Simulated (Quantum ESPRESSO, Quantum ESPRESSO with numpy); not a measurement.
# Carriers in Si, part 2 of 2

How do electrons and holes move in Si? Find the band edges, their curvature and the transport coefficients against doping.

Quantum ESPRESSO 7.5; DFT PBEsol, scalar-relativistic, plane waves, GBRV ultrasoft pseudopotentials.

So far. Step 6 (Bands along a path): On this path the gap is indirect, 0.47 eV, with the valence top at Γ and the conduction bottom between Γ and X. The least direct gap is 2.52 eV. Step 9 (Curvature at the band edges): The refined gap is 0.466 eV, 11 meV under the value on the ground-state mesh, which misses an extremum. The valence top is threefold here, which spin–orbit coupling would split.

### Step 10. Transport from the interpolated bands (continued)

Rigid bands, constant relaxation time; rows that the mesh does not resolve are left out; x, y and z agree. Transport, by row, the first 40 of 48 rows:

```tsv
T (K)	doping (cm^-3, + holes)	mu - E_VBM (eV)	S x (uV/K)	sigma/tau x (1/(Ω m s))	kappa_e/tau x (W/(m K s))	S² sigma/tau x (W/(m K² s))	R_H, B along z (cm³/C)	Lorenz number (1e-8 V²/K²)	conductivity mass (m_e)	minority/majority carriers	mean S with tau ~ 1/DOS (uV/K)
300	-1.00e21	0.7295	-46.9	8.15e19	5.73e14	1.79e11	-0.00382	2.35	0.346	1.30e-14	-30.9
300	-3.00e20	0.599	-80.6	2.69e19	1.90e14	1.74e11	-0.0156	2.35	0.315	6.80e-12	-36.1
300	-1.00e20	0.5258	-135.1	9.63e18	6.03e13	1.76e11	-0.0521	2.09	0.293	3.50e-10	-93.1
300	-3.00e19	0.4758	-224.2	2.96e18	1.68e13	1.49e11	-0.178	1.89	0.286	8.00e-9	-184
300	-1.00e19	0.4419	-315	9.90e17	5.42e12	9.83e10	-0.536	1.82	0.285	8.90e-8	-274.8
300	-3.00e18	0.4089	-417.5	2.98e17	1.61e12	5.19e10	-1.79	1.8	0.284	1.10e-6	-377.1
300	-1.00e18	0.3799	-511.8	9.92e16	5.34e11	2.60e10	-5.36	1.79	0.284	9.80e-6	-471.4
300	-1.00e17	0.3202	-708.1	9.94e15	6.47e10	4.99e9	-53.4	2.17	0.284	9.90e-4	-667.4
300	1.00e17	0.1412	722.5	9.30e15	6.99e10	4.86e9	62	2.51	0.303	9.90e-4	632.5
300	1.00e18	0.0814	526.6	9.30e16	5.78e11	2.58e10	6.21	2.07	0.303	9.80e-6	436.4
300	3.00e18	0.0523	432.8	2.80e17	1.73e12	5.25e10	2.06	2.06	0.302	1.10e-6	343.2
300	1.00e19	0.0189	331.8	9.44e17	5.73e12	1.04e11	0.611	2.02	0.299	8.70e-8	244.7
300	3.00e19	-0.0153	243.8	2.89e18	1.68e13	1.72e11	0.198	1.94	0.292	7.70e-9	166.2
300	1.00e20	-0.0622	152.9	9.80e18	5.43e13	2.29e11	0.0555	1.85	0.288	3.80e-10	109.6
300	3.00e20	-0.1303	76	2.82e19	1.73e14	1.63e11	0.017	2.04	0.3	9.10e-12	60.8
300	1.00e21	-0.2892	33.5	7.91e19	5.74e14	8.90e10	0.00461	2.42	0.356	5.80e-15	14.5
600	-1.00e21	0.7203	-88.2	8.10e19	1.09e15	6.30e11	-0.00382	2.24	0.348	7.40e-8	-55
600	-3.00e20	0.5764	-149.7	2.60e19	3.41e14	5.83e11	-0.0148	2.18	0.325	4.00e-6	-91.6
600	-1.00e20	0.489	-223.9	9.05e18	1.14e14	4.54e11	-0.0478	2.1	0.311	6.50e-5	-163.3
600	-3.00e19	0.4148	-318.7	2.77e18	3.59e13	2.81e11	-0.163	2.16	0.306	9.10e-4	-258.7
600	-1.00e19	0.3548	-401	9.41e17	1.86e13	1.51e11	-0.477	3.3	0.302	0.0086	-341.9
600	-3.00e18	0.2954	-412.1	3.29e17	2.53e13	5.59e10	-1.17	12.8	-	0.084	-359.6
600	-1.00e18	0.2572	-240.7	1.99e17	3.78e13	1.16e10	-1	31.6	-	0.36	-207.9
600	-1.00e17	0.2338	-25.2	1.77e17	4.20e13	1.13e8	0.00344	39.6	-	0.9	-16
600	1.00e17	0.2283	30.3	1.77e17	4.20e13	1.63e8	0.291	39.5	-	0.9	33.2
600	1.00e18	0.2049	245	2.00e17	3.76e13	1.20e10	1.26	31.3	-	0.36	222.2
600	3.00e18	0.1667	414.7	3.31e17	2.47e13	5.69e10	1.31	12.5	-	0.084	367.3
600	1.00e19	0.1074	402.4	9.48e17	1.68e13	1.54e11	0.526	2.95	0.3	0.0086	347.4
600	3.00e19	0.0476	318.9	2.80e18	3.04e13	2.85e11	0.179	1.81	0.302	9.10e-4	266.7
600	1.00e20	-0.0262	219.5	9.25e18	9.58e13	4.46e11	0.0526	1.73	0.305	6.60e-5	177.4
600	3.00e20	-0.1147	134	2.67e19	3.04e14	4.80e11	0.0167	1.89	0.316	4.00e-6	102.5
600	1.00e21	-0.2806	68.1	7.84e19	1.07e15	3.64e11	0.00464	2.27	0.359	4.80e-8	36.6
900	-1.00e21	0.7035	-123.6	8.04e19	1.56e15	1.23e12	-0.00377	2.15	0.35	1.90e-5	-81
900	-3.00e20	0.541	-199.8	2.53e19	4.89e14	1.01e12	-0.014	2.14	0.334	5.20e-4	-138.4
900	-1.00e20	0.433	-276.9	8.76e18	2.09e14	6.71e11	-0.0432	2.66	0.324	0.0062	-210.8
900	-3.00e19	0.3361	-314.5	3.00e18	2.07e14	2.97e11	-0.113	7.67	-	0.068	-249.6
900	-1.00e19	0.2739	-202.5	1.73e18	3.01e14	7.10e10	-0.107	19.3	-	0.33	-151
900	-3.00e18	0.2436	-73.8	1.52e18	3.35e14	8.29e9	-0.0276	24.5	-	0.7	-39.4
900	-1.00e18	0.2345	-28.4	1.50e18	3.39e14	1.21e9	0.00479	25.1	-	0.89	-0.7
900	-1.00e17	0.2303	-7.5	1.50e18	3.39e14	83600000	0.0198	25.1	-	0.99	17
```

Mean of the diagonal. The Seebeck coefficient by p-type doping:

```tsv
p-type doping (cm^-3)	300 K (μV/K)	600 K (μV/K)	900 K (μV/K)
1.0e17	722	30.3	-2.8
1.0e18	527	245	18.1
3.0e18	433	415	63.4
1.0e19	332	402	191
3.0e19	244	319	300
1.0e20	153	220	259
3.0e20	76	134	177
1.0e21	33.5	68.1	99.8
```

Table of density of states by energy, zero at the valence-band maximum; read off at these points:

energy (eV), density of states (states/eV/cell) and a bar:
```
    -1.50       1.30 ##############################
    -1.40       1.22 ############################
    -1.32       1.21 ############################
    -1.30       1.06 ########################
    -1.24       1.17 ###########################
    -1.20       1.09 #########################
    -1.10       0.80 ##################
    -1.00       0.65 ###############
    -0.90       0.60 ##############
    -0.80       0.48 ###########
    -0.70       0.46 ###########
    -0.60       0.39 #########
    -0.50       0.32 #######
    -0.40       0.28 ######
    -0.30       0.19 ####
    -0.20       0.17 ####
    -0.10       0.14 ###
     0.00       0.01 
     0.10       0.00 
     0.20       0.00 
     0.30       0.00 
     0.40       0.00 
     0.50       0.06 #
     0.60       0.16 ####
     0.70       0.30 #######
     0.80       0.31 #######
     0.90       0.40 #########
     1.00       0.44 ##########
     1.10       0.50 ############
     1.20       0.49 ###########
     1.30       0.58 ##############
     1.40       0.62 ##############
     1.50       0.76 ##################
     1.60       0.83 ###################
     1.70       0.96 ######################
     1.80       0.99 #######################
     1.84       1.17 ###########################
     1.90       1.09 #########################
     1.94       1.17 ###########################
```

The hot, lightly doped rows show conduction by both carriers. Its onset is set by the gap, which a semilocal level does not get right.

Settings: bands on 18×18×18 points, 1247 star functions (5 a point), sums on 108×108×108; no shift of the gap.

The thermal density-of-states mass of electrons, 1.1 mₑ, agrees with 1.1 mₑ from the curvature and the valley count.

### Step 11. Outcome

```yaml
gap: 0.466 eV, indirect
valence_band_maximum: Γ
conduction_band_minimum: Γ–X at 0.84
electron_masses_m: 0.189, 0.189, 0.941
electron_valleys: 6
hole_masses_along_100_from_the_top_branch_down_m: 0.26, 0.26, 0.166
hole_masses_along_111_from_the_top_branch_down_m: 0.656, 0.656, 0.0936
seebeck_coefficient_at_300_k_n_type_1e19_cm_minus3_x_y_z: -315, -315, -315 µV/K
seebeck_coefficient_at_300_k_p_type_1e19_cm_minus3_x_y_z: 332, 332, 332 µV/K
```

**Reading.** Si has an indirect gap of 0.47 eV at this level, from Γ to Γ–X at 0.84, with conductivity masses of 0.26 mₑ (from the curvature) for electrons and 0.30 mₑ (thermal average) for holes. The conduction valley is strongly anisotropic: its heaviest mass is 5.0 times its lightest. The valence top is 3-fold degenerate, so holes have several branches whose masses depend on direction. At 1e20 cm⁻³ and 300 K the power factor over τ is larger for holes, by a factor of 1.3; equal relaxation times are assumed, which favours heavy bands. At low doping and high temperature, carriers excited across this gap cut the Seebeck coefficient and raise the Lorenz number. Between 1e17 and 1e18 cm⁻³ the Seebeck coefficient of holes falls by 196 µV/K, the (k/e) ln 10 = 198 µV/K a decade of a non-degenerate gas. Semilocal functionals usually give gaps that are too small, and light masses that are too light along with them. Without spin–orbit coupling the valence top is threefold; the coupling would split off one band and change the heavy-hole masses.

Calculation against experiment:

```
                 quantity  measured  PBEsol GBRV ultrasoft, Quantum ESPRESSO
band gap (least gap) (eV)      1.12                          0.47 (-0.65 eV)
```

Measured values from pmc:6179974 (2018).

Verdict: The band gap is off by -0.65 eV: a clear miss. Local and semilocal functionals usually give gaps below the measured ones. An optical gap can lie under the band gap by the exciton's binding. Zero-point and thermal motion shift the measured gap.

Measured cost of this study's runs, whether or not they are used above (Quantum ESPRESSO's pw.x, PBEsol, Si, 2 atoms, cutoff 40 Ry), all on 4 MPI ranks of Arm Neoverse N1, shared host:

| run | k-mesh | dense mesh | runs | wall time |
| --- | --- | --- | --- | --- |
| SCF | 6×6×6 | – | 1 | 2.2 s |
| cell relaxation | 10×10×10 | – | 1 | 11 s |
| SCF | 10×10×10 | – | 1 | 3.9 s |
| states at fixed density | 18×18×18 | 18×18×18 | 1 | 13 s |
| bands at fixed density | – | – | 4 | 2.2 to 13 s each |

Each time is that of one step. Some steps read the files of earlier runs, which need not all be listed here.

[Launcher and loader lines and one remark on files are left out of these logs.]

[Logs are printed without paths, hosts, clocks, repeated set-up lines and the standing remarks that a program may print on its own settings, such as how far it seeks lower states.]

[Hosts, paths, dates, database ids (printed as entryN), source tags and the programs' standing remarks are cut or masked in the printed files.]
